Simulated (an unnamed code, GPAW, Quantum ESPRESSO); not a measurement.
## Monolayer TlF: surface electronic structure

How far below the vacuum do the levels of monolayer TlF lie, and where along the normal do they sit? Spin–orbit coupling is left out of the bands unless a step names it.

Method: DFT, LDA, plane-wave PAW, default files, scalar-relativistic, in the first sound run; inputs show where later runs differ, in the unnamed code, Quantum ESPRESSO 7.5 and GPAW 26.7.0.

### Step 1. Starting point

The structure is tetragonal, space group I4/mmm (No. 139). The conventional cell has a = 3.804 Å, b = 3.804 Å, c = 6.120 Å, α = 90.00°, β = 90.00°, γ = 90.00°. Nearest to Tl lie 4 F at 2.69 Å. F has 4 Tl at 2.69 Å nearest. Farther neighbours and most contacts between anions are not listed.

### Step 2. The crystal that the slab is cut from

The crystal itself, as given and without relaxation, is the reference for what the surface changes.

The input, input.yaml:

```yaml
crystal:
  lattice:
    - [-1.902, 1.902, 3.06]
    - [1.902, -1.902, 3.06]
    - [1.902, 1.902, -3.06]
  atoms:
    - { symbol: Tl, position: [0.0, 0.0, 0.0] }
    - { symbol: F, position: [0.5, 0.5, 0.0] }
kpoints:
  mp_grid: { grid: [10, 10, 10] }
scf:
  occupations: { method: fermi_dirac, width: 0.02 }
  n_extra_bands: 12
hamiltonian:
  xc: lda
  pseudopotentials: { kind: paw }
output:
  forces: true
  stress: true
  efg: { contact_densities: true }
  dos:
    projected: true
    de: 0.05
    e_range: [-30, 12]
    nscf_kmesh: { grid: [14, 14, 14] }
```

The run is started by

```console
$ dft run input.yaml --threads 8 --pin off --max-ram 14336MiB --backend cpu --events-out ev --progress --plain --runs-dir out
```

Numbers of over 12 decimals in the logs are rounded to 6 here.

What it wrote:

```text
scf.n_extra_bands = 12 over 10 filled bands (N_el = 20.0): the run solves 22 bands
Tl: output.efg is read without spin–orbit coupling, which moves field gradients at and beside such atoms by some per cent and up to a factor of two; PAW files take it under magnetization.noncollinear and magnetization.spin_orbit
Engine: dft, aarch64-unknown-linux-gnu
Pseudopotentials: kind: paw
Pseudopotential: Tl, paw, valence charge 13, recommended cutoff 420 eV (normal), Tl.paw
Pseudopotential: F, paw, valence charge 7, recommended cutoff 420 eV (normal), F.paw
Functional definition: SPW92
  exchange = slater_x
  correlation = pw_c
Crystal: 2 atoms, lattice volume = 44.279 Å³
Basis set: ecut = 420 eV, 863 PW (Γ)
Bands: 22, of which v1, the nominal top of the filled ones, is band 10 counted from 1 (9 counted from 0)
Symmetry: 16 space group operations
Space group: I4/mmm (ITA 139), of the structure as read, at distance tolerance 3.5e-5 Å
k-points: 102 of 1000
Non-local potential: Tl, projectors of the file, l = 0: 2, l = 1: 2, l = 2: 2, l = 3: 1
Non-local potential: F, projectors of the file, l = 0: 2, l = 1: 2, l = 2: 1
PAW form: soft (Blöchl's): semilocal exchange-correlation on the pseudo side does not see the compensation charge
PAW frozen core: Tl, regenerated for the run's functional, and the local potential with it (the file was generated under x = pbe(κ = 0.804, μ = 0.219515), c = pbe(β = 0.066725))
PAW frozen core: F, regenerated for the run's functional, and the local potential with it (the file was generated under x = pbe(κ = 0.804, μ = 0.219515), c = pbe(β = 0.066725))
PAW one-centre angular grid: Tl, 590 points (default); XC on 64 Gauss nodes
PAW one-centre angular grid: F, 110 points (default); XC on 64 Gauss nodes
Initial density: superposition of atomic densities (neutral atoms: chi_scale 0, normalization atom), corrected by the library's trained network
Initial wavefunctions: pseudopotential atomic-orbital guess
Functional: x = slater, c = lda
SCF iter   1: F=—  HF=-11940.645861 eV  |F-HF|=—  |Δ(HF+E_count)|=         —  Δρ=1.64e-2  dr2=9.67e-2  ethr=1.77e-3  ⟨swp⟩=6.1  Hψ=10541  notcnv=0  defer=229
preconditioner: auto → none  [insulator: Δε(μ)=1.649 eV  Ē_g=22.292 eV  σ=0.020 eV  W_gap=1.00  n_scr=14 (ndim 8)  ℏωp=25.0 eV  f_vac=0.045  D(μ)=0.00/eV (n_scr^D=0)  ε∞_Penn≈2.3]
SCF iter   2: F=—  HF=-11940.635897 eV  |F-HF|=—  |Δ(HF+E_count)|=   9.96e-3  Δρ=1.50e-2  dr2=6.51e-2  ethr=4.84e-4  ⟨swp⟩=2.0  Hψ=4601  notcnv=0  defer=673
SCF iter   3: F=—  HF=-11940.619436 eV  |F-HF|=—  |Δ(HF+E_count)|=   1.65e-2  Δρ=1.29e-3  dr2=5.08e-4  ethr=3.26e-4  ⟨swp⟩=2.0  Hψ=2814  notcnv=0  defer=686
SCF iter   4: F=—  HF=-11940.619248 eV  |F-HF|=—  |Δ(HF+E_count)|=   1.88e-4  Δρ=4.41e-4  dr2=2.49e-5  ethr=2.54e-6  ⟨swp⟩=1.7  Hψ=3326  notcnv=0  defer=690
SCF iter   5: F=—  HF=-11940.619235 eV  |F-HF|=—  |Δ(HF+E_count)|=   1.23e-5  Δρ=4.67e-5  dr2=6.73e-7  ethr=1.24e-7  ⟨swp⟩=2.0  Hψ=2552  notcnv=0  defer=690
SCF iter   6: F=-11940.619235 eV  HF=-11940.619235 eV  |F-HF|=1.50e-8  |Δ(HF+E_count)|=   2.36e-7  Δρ=1.33e-5  dr2=3.51e-8  ethr=5.00e-10  ⟨swp⟩=9.4  Hψ=11828  notcnv=0
SCF 1 converged in 6 iterations: F = -11940.619235 eV  dr2 = 3.51e-8
  greatest PAW one-centre occupation: 0.969 electrons in one spin orbital (limit 2), on the Tl atom at site 0 (counted from 0), in its partial waves of l = 2
NSCF: frozen V_eff on 244 k-points
SCF converged after 6 iterations
Free energy (F): -11940.619235 eV
Harris-Foulkes:  -11940.619235 eV  (|F-HF|=1.50e-8)
Internal energy: -11940.619235 eV  (E = F + TS)
E sigma→0 (E₀):  -11940.619235 eV
Fermi energy:    5.810914 eV
--- Per-component energies (eV) ---
  E_band       = -59.465897
  E_kinetic    = 535.320957
  E_local      = -1560.925619  (includes V_loc(G=0)·N_el)
  E_nonlocal   = 397.832969
  E_hartree    = 574.944921
  E_xc         = -306.599499
  E_vxc        = -243.378646  (∫ρ·V_xc dr)
  E_paw        = -10053.162122  (= ΣΔE_a)
  E_vpaw       = -338.211050  (= ΣTr[D̂ρ^β])
  E_aug_tail   = 0.002035  (compensation charges beyond the density's cutoff)
  E_ewald      = -1528.004568
  E_core_change = -0.028309  (= ΣΔE_core)
  E_smearing   = -0.000000  (= −TS)
  E_closure    = -0.000000  (closes the sum)
  Σ components = -11940.619235   (vs F -11940.619235, Δ=0.00e0)
--- Forces (eV/Å), atoms counted from 1 ---
  atom   1  Tl     0.00000000     0.00000000     0.00000000
  atom   2  F      0.00000000     0.00000000     0.00000000
  max |Σ_I F_I| component: 1.89e-29 eV/Å
--- Stress (GPa, compression-positive) ---
       -2.171385       0.000000       0.000000
        0.000000      -2.171385       0.000000
        0.000000      -0.000000      -4.551205
  P = ⅓ Tr σ = -2.9647 GPa (-29.647 kbar)
--- PAW observables at the nuclei: V_zz in 10²¹ V/m², potentials from the cell's mean, atoms counted from 1 ---
  atom   1  Tl V_zz =   +13.981649   η = 0.0000   by run symmetry: allowed
            electrostatic potential = -17130.649488 V   contact ρ = 15225578.115046 e/Å³
  atom   2  F  V_zz =    -0.237754   η = 0.0000   by run symmetry: allowed
            electrostatic potential = -740.374898 V   contact ρ = 3087.110675 e/Å³
--- Band table (eV; the first three rows and the last of 102) ---
  k-point 0: bands = [... 6 lower, -0.0807, 2.1653, 2.1653, 2.4473, 13.3882, 14.9837, 14.9837, 16.9495, ... 8 higher]
  k-point 1: bands = [... 6 lower, -0.1824, 2.1327, 2.4385, 2.5883, 12.9258, 13.5711, 14.1664, 15.8359, ... 8 higher]
  k-point 2: bands = [... 6 lower, -0.2122, 2.0308, 2.3987, 3.3739, 11.3111, 12.1291, 13.0526, 14.7050, ... 8 higher]
  k-point 101: bands = [... 6 lower, 1.3290, 1.9347, 1.9491, 1.9491, 7.9386, 12.5536, 12.5536, 14.2796, ... 8 higher]
```

Wall time 4.1 s (8 threads of Arm Neoverse N1, shared host); peak memory 0.48 GiB.

The column dr2 measures how far the density is from self-consistency, as an energy; F and HF (Harris–Foulkes) agree once it is small.

Numbers from this step:

| Quantity | Value |
| --- | --- |
| free energy | -11940.6192 eV |
| Fermi energy | 5.811 eV |
| symmetry operations | 16 |
| pressure | -2.965 GPa |
| gap on the k-mesh | 1.898 eV |
| zero of energy | valence-band maximum |
| share of occupied states in no projected shell | 0.0017 of the occupied states in the window |

The DOS has structure finer than the step of the table below, so its rows give means over 1 eV, whole bins alone (the curve runs from -22.1 to 12.9 eV). Peaks (eV: height): total -20.6: 20, -9.2: 33.6, -2.4: 6.94; Tl 5d -9.2: 33.4; F 2p -5.0: 0.867, -2.4: 6.67; Tl 6s -5.0: 1.69, -0.7: 0.671; Tl 6p -20.6: 1.16, 3.4: 1.17, 4.2: 0.908, 6.7: 1.64.

DOS against E, zero at the valence-band maximum; means over each step; values in states/eV/cell:

```
E (eV)   total    Tl 5d     F 2p    Tl 6s    Tl 6p     F 2s
   -21    2.00  0.00624   1.5e-4  0.00927    0.116     1.87
   -20       0        0        0        0        0        0
   -19       0        0        0        0        0        0
   -18       0        0        0        0        0        0
   -17       0        0        0        0        0        0
   -16       0        0        0        0        0        0
   -15       0        0        0        0        0        0
   -14       0        0        0        0        0        0
   -13       0        0        0        0        0        0
   -12       0        0        0        0        0        0
   -11       0        0        0        0        0        0
   -10   0.378    0.373  0.00288   6.2e-4   8.0e-4   6.3e-5
    -9    9.62     9.53   0.0581  0.00705   0.0148  0.00693
    -8       0        0        0        0        0        0
    -7       0        0        0        0        0        0
    -6       0        0        0        0        0        0
    -5    1.45   0.0190    0.486    0.772    0.145   0.0215
    -4   0.570  0.00456    0.271    0.222   0.0703  0.00225
    -3    2.95   0.0266     2.61   0.0417    0.253  0.00318
    -2    1.43   0.0175     1.24    0.116   0.0383  0.00389
    -1    1.29  0.00636    0.726    0.491   0.0585  0.00867
     0   0.314  0.00107    0.175    0.126  0.00908  0.00116
     1       0        0        0        0        0        0
     2  0.0797   1.2e-4  0.00282  0.00265   0.0668  0.00540
     3   0.725  0.00189   0.0706   0.0439    0.566   0.0276
     4   0.901  0.00218   0.0933   0.0748    0.685   0.0239
     5   0.780  0.00209   0.0716   0.0418    0.631  0.00864
     6    1.09  0.00202   0.0645   0.0244    0.954  0.00627
     7    1.37  0.00134   0.0592   0.0135     1.24  0.00507
     8   0.827   4.9e-4   0.0224  0.00630    0.756  0.00131
     9   0.269   1.0e-4  0.00569  0.00192    0.176   2.7e-4
    10   0.260        0  0.00183   1.7e-4   0.0325   8.5e-5
    11   0.700   3.6e-5  0.00232   6.1e-4   0.0322   3.7e-4
    12   0.714        0  0.00232   3.6e-4   0.0245   4.0e-4
```

The spectra weight each projected shell by its atomic cross section (Dirac–Hartree–Slater) and angular factor, for unpolarised light with the analyser at 54.7° from the beam. Broadening, on top of any smearing of the DOS itself: a Gaussian of 0.2 eV and a Lorentzian of 0.1 eV plus 0.08 times the binding energy (full widths), Fermi edge at 300 K. Curves are cut 10 eV under the photon energy, above any shell that the free atom's threshold puts out of reach, or at the lower edge of the window: 8.3 eV at 21.2 eV, 22.2 eV at 150 eV, 22.2 eV at 1486.7 eV, 22.2 eV at 5950 eV and 22.2 eV at 9251.7 eV. Dipole terms alone, which is rough above 3 keV; no background, satellites or final-state effects.

Share of each shell in the spectrum's area (%), by photon energy:

```
shell  21.2 eV  150 eV  1486.7 eV  5950 eV  9251.7 eV
Tl 6s      3.1     1.0        2.0      4.7        7.3
Tl 6p      2.9     0.2        0.4      0.8        1.1
Tl 5d      0.0    25.7       88.5     90.4       87.8
 F 2s      0.0    19.4        7.2      3.8        3.6
 F 2p     94.0    53.8        1.9      0.3        0.2
```

### Step 3. Relaxing the atoms

Levels and vacuum steps follow bond lengths, so the atoms are relaxed first. A dispersion term is on. Its parameters are those fitted for PBE, a rough choice beside LDA, which binds strongly by itself.

The cell differs from the one that the last finished run ended in (a 4.074 → 3.804 Å, b 4.074 → 3.804 Å, c 4.074 → 15.000 Å, α 124.3 → 90.0°, β 124.3 → 90.0°, γ 82.6 → 90.0°).

The input, input.yaml:

```yaml
crystal:
  lattice:
    - [3.804, 0.0, 0.0]
    - [0.0, 3.804, 0.0]
    - [0.0, 0.0, 15.0]
  atoms:
    - { symbol: Tl, position: [0.5, 0.5, 0.5] }
    - { symbol: F, position: [0.0, 0.0, 0.5] }
kpoints:
  mp_grid: { grid: [6, 6, 1] }
scf:
  occupations: { method: fermi_dirac, width: 0.02 }
  n_extra_bands: 8
hamiltonian:
  xc: lda
  pseudopotentials: { kind: paw }
  dispersion: d3bj
output:
  forces: true
  write_potential: true
  volumetric_format: []
relax:
  f_tol: 0.03
  max_steps: 45
  cell: { fix: [c, alpha, beta] }
```

What it wrote:

```text
Warning: the engine holds no damping parameters fitted to this dispersion correction and functional, so the run takes those fitted to pbe (hamiltonian.dispersion, under Limitations)
[...]
Crystal: 2 atoms, lattice volume = 217.056 Å³
Basis set: ecut = 420 eV, 4227 PW (Γ)
Bands: 18, of which v1, the nominal top of the filled ones, is band 10 counted from 1 (9 counted from 0)
Symmetry: 16 space group operations
[...]
k-points: 10 of 36
[...]
SCF iter   1: F=—  HF=-11940.375199 eV  |F-HF|=—  |Δ(HF+E_count)|=         —  Δρ=7.19e-3  dr2=9.36e-2  ethr=1.77e-3  ⟨swp⟩=6.2  Hψ=939  notcnv=0
[...]
SCF iter   6: F=-11940.353287 eV  HF=-11940.353287 eV  |F-HF|=2.43e-8  |Δ(HF+E_count)|=   6.10e-7  Δρ=4.41e-6  dr2=7.84e-8  ethr=5.00e-10  ⟨swp⟩=7.3  Hψ=986  notcnv=0
SCF 1 converged in 6 iterations: F = -11940.353287 eV  dr2 = 7.84e-8
[...]
relax step   1: F+E_penalty+E_count = -11940.35328680 eV  Δ(F+E_penalty+E_count) = +0.000e0 eV  max|allowed force component| = 1.972e-29 eV/Å  Δτ_max = 0.0000 Å  P = -0.695 GPa  Ω = 217.056 Å³  fix = [c, alpha, beta]  reactions: c -0.003 GPa  (6 SCF iters, dr2 threshold 1.00e-7 eV, accepted)
Crystal: 2 atoms, lattice volume = 204.380 Å³
Basis set: ecut = 420 eV, 4019 PW (Γ)
[...]
iter 1 solved again at ethr=1.34e-5 eV; its pass at ethr=3.10e-3 eV (dr2=2.67e-3 eV) is discarded
[...]
SCF iter   6: F=-11940.406672 eV  HF=-11940.406672 eV  |F-HF|=1.14e-9  |Δ(HF+E_count)|=   1.10e-7  Δρ=1.25e-6  dr2=3.68e-9  ethr=1.00e-9  ⟨swp⟩=8.9  Hψ=891  notcnv=0
SCF 2 converged in 6 iterations: F = -11940.406672 eV  dr2 = 3.68e-9
[...]
relax step   2: F+E_penalty+E_count = -11940.40667197 eV  Δ(F+E_penalty+E_count) = -5.339e-2 eV  max|allowed force component| = 4.635e-30 eV/Å  Δτ_max = 0.0000 Å  P = -0.225 GPa  Ω = 204.380 Å³  energy of the carried Pulay correction = +6.961e-3 eV  fix = [c, alpha, beta]  reactions: c +0.026 GPa  (6 SCF iters, dr2 threshold 2.00e-7 eV, accepted)
Crystal: 2 atoms, lattice volume = 198.369 Å³
Basis set: ecut = 420 eV, 3851 PW (Γ)
[...]
SCF iter   5: F=-11940.414000 eV  HF=-11940.414000 eV  |F-HF|=2.26e-8  |Δ(HF+E_count)|=   3.10e-7  Δρ=6.24e-6  dr2=1.02e-7  ethr=1.00e-9  ⟨swp⟩=7.4  Hψ=1048  notcnv=0
SCF 3 converged in 5 iterations: F = -11940.414000 eV  dr2 = 1.02e-7
relax step   3: F+E_penalty+E_count = -11940.41400008 eV  Δ(F+E_penalty+E_count) = -7.328e-3 eV  max|allowed force component| = 4.684e-30 eV/Å  Δτ_max = 0.0000 Å  P = +0.128 GPa  Ω = 198.369 Å³  energy of the carried Pulay correction = +1.041e-2 eV  fix = [c, alpha, beta]  reactions: c +0.037 GPa  (5 SCF iters, dr2 threshold 2.00e-7 eV, accepted)
[...]
relax step   4: F+E_penalty+E_count = -11940.41396179 eV  Δ(F+E_penalty+E_count) = +3.828e-5 eV  max|allowed force component| = 4.635e-30 eV/Å  Δτ_max = 0.0000 Å  P = +0.016 GPa  Ω = 200.081 Å³  energy of the carried Pulay correction = +9.418e-3 eV  fix = [c, alpha, beta]  reactions: c +0.034 GPa  (5 SCF iters, dr2 threshold 7.52e-8 eV, accepted)
[...]
relax step   5: F+E_penalty+E_count = -11940.40827497 eV  Δ(F+E_penalty+E_count) = +5.687e-3 eV  max|allowed force component| = 1.568e-29 eV/Å  Δτ_max = 0.0000 Å  P = -0.040 GPa  Ω = 200.081 Å³  fix = [c, alpha, beta]  reactions: c -0.003 GPa  stress off target by 5.84e-2 GPa on what of the cell is left free  SCF on the basis re-selected at this cell (its energy is not comparable with the rows above)  (6 SCF iters)
[...]
relax step   6: F+E_penalty+E_count = -11940.40871752 eV  Δ(F+E_penalty+E_count) = -4.425e-4 eV  max|allowed force component| = 2.722e-29 eV/Å  Δτ_max = 0.0000 Å  P = -0.002 GPa  Ω = 199.496 Å³  energy of the carried Pulay correction = +3.321e-4 eV  fix = [c, alpha, beta]  reactions: c -0.003 GPa  (5 SCF iters, dr2 threshold 8.52e-9 eV, accepted)
[...]
SCF iter   5: F=-11940.408374 eV  HF=-11940.408374 eV  |F-HF|=3.64e-12  |Δ(HF+E_count)|=  6.18e-11  Δρ=7.52e-8  dr2=6.36e-12  ethr=1.00e-12  ⟨swp⟩=6.0  Hψ=653  notcnv=0
SCF 7 converged in 5 iterations: F = -11940.408374 eV  dr2 = 6.36e-12
relax step   7: F+E_penalty+E_count = -11940.40837363 eV  Δ(F+E_penalty+E_count) = +3.439e-4 eV  max|allowed force component| = 8.776e-29 eV/Å  Δτ_max = 0.0000 Å  P = -0.004 GPa  Ω = 199.496 Å³  fix = [c, alpha, beta]  reactions: c -0.003 GPa  stress off target by 4.35e-3 GPa on what of the cell is left free  SCF on the basis re-selected at this cell (its energy is not comparable with the rows above)  (5 SCF iters)
[...]
WARN: The output density's exchange-correlation potential varies sharply where the density is thin. Do not read a vacuum level from v_tot or v_xc, or from such a field of the output density. On a cell that repeats whose density bears no net charge and no dipole along the vacuum's axis use v_es (v_loc + v_h of the components); under efield.dipole_correction with no amplitude use v_es + v_field, which holds any externa [...]
SCF converged after 5 iterations
Free energy (F): -11940.408374 eV
[...]
Internal energy: -11940.408374 eV  (E = F + TS)
E sigma→0 (E₀):  -11940.408374 eV
Fermi energy:    -1.467406 eV
[...]
--- Stress (GPa, compression-positive) ---
       -0.004354      -0.000000       0.000000
       -0.000000      -0.004354       0.000000
        0.000000       0.000000      -0.003265
  P = ⅓ Tr σ = -0.0040 GPa (-0.040 kbar)
--- Band table (eV; the first three rows and the last of 10) ---
  k-point 0: bands = [... 6 lower, -7.1027, -5.8702, -5.8702, -5.7207, -0.2111, 1.8946, 3.0632, 3.1020, ... 4 higher]
  k-point 1: bands = [... 6 lower, -7.6325, -5.6820, -5.6217, -5.0406, -0.0591, 2.1871, 3.3341, 3.3551, ... 4 higher]
  k-point 2: bands = [... 6 lower, -8.1390, -5.4219, -5.3029, -3.6801, 0.3291, 1.4845, 3.2206, 4.0370, ... 4 higher]
  k-point 9: bands = [... 6 lower, -6.6815, -6.6815, -5.3324, -5.1645, 2.3150, 2.6311, 2.6311, 6.0909, ... 4 higher]
--- Relaxed structure (5 steps of the walk, 5 accepted, 2 SCFs on fresh bases) ---
  F+E_penalty+E_count = -11940.40837363 eV   max|allowed force component| = 8.776e-29 eV/Å   (the final SCF, on the basis selected at the relaxed cell)
  cell:  # Å, volume = 199.4956 Å³
    - [3.646876, 0, 0.0]
    - [0, 3.646876, 0.0]
    - [0.0, 0.0, 15.0]
  atoms:
    - { symbol: Tl, position: [0.500000, 0.500000, 0.5] }
    - { symbol: F, position: [0, 0, 0.5] }
```

The job ended after 4 s (8 threads; peak memory 0.51 GiB).

The steps of the relaxation:

```
step  energy less that of the first step (eV)  largest force component (eV/Å)  pressure (GPa)  volume (Å³)
   1                                   0.0000                          0.0000           -0.70       217.06
   2                                  -0.0534                          0.0000           -0.23       204.38
   3                                  -0.0607                          0.0000            0.13       198.37
   4                                  -0.0607                          0.0000            0.02       200.08
  5*                                  -0.0550                          0.0000           -0.04       200.08
   6                                  -0.0554                          0.0000            0.00       199.50
  7*                                  -0.0551                          0.0000            0.00       199.50
```

Relaxation steps marked * repeat the geometry before them on a plane-wave basis chosen anew for their cell, so energy and pressure can jump there.

Forces are held to the 16 operations that the run works with; a distortion that breaks them can't arise in this run.

```
cell as run  before  after  change
      a (Å)   3.804  3.647  -4.1 %
      b (Å)   3.804  3.647  -4.1 %
```

The relaxed structure:

```cif
data_structure
_symmetry_space_group_name_H-M 'P 1'
_symmetry_Int_Tables_number 1
_cell_length_a 3.6469
_cell_length_b 3.6469
_cell_length_c 15.0000
_cell_angle_alpha 90.000
_cell_angle_beta 90.000
_cell_angle_gamma 90.000
_cell_volume 199.50
loop_
_atom_site_label
_atom_site_type_symbol
_atom_site_fract_x
_atom_site_fract_y
_atom_site_fract_z
_atom_site_occupancy
Tl1 Tl 0.50000 0.50000 0.50000 1
F2 F 0.00000 0.00000 0.50000 1
```

Numbers from this step:

- free energy: -11940.4084 eV
- Fermi energy: -1.467 eV
- pressure: -0.003991 GPa
- gap on the k-mesh: 2.526 eV
- ionisation potential, upper face: 4.986 eV
- upper vacuum level less the lowest empty level (Kohn–Sham affinity): 2.46 eV
- ionisation potential, lower face: 4.986 eV

(Part 1 of 8 ends here.)

[Logs are printed without paths, hosts, clocks, repeated set-up lines and the standing remarks that a program may print on its own settings, such as how far it seeks lower states.]

[Hosts, paths, dates, database ids (printed as entryN), source tags and the programs' standing remarks are cut or masked in the printed files.]

[Maps of the electrostatic potential energy from the unnamed code leave out the sawtooth potential of an applied field or a dipole correction, so their vacuum need not be flat; work functions include it.]
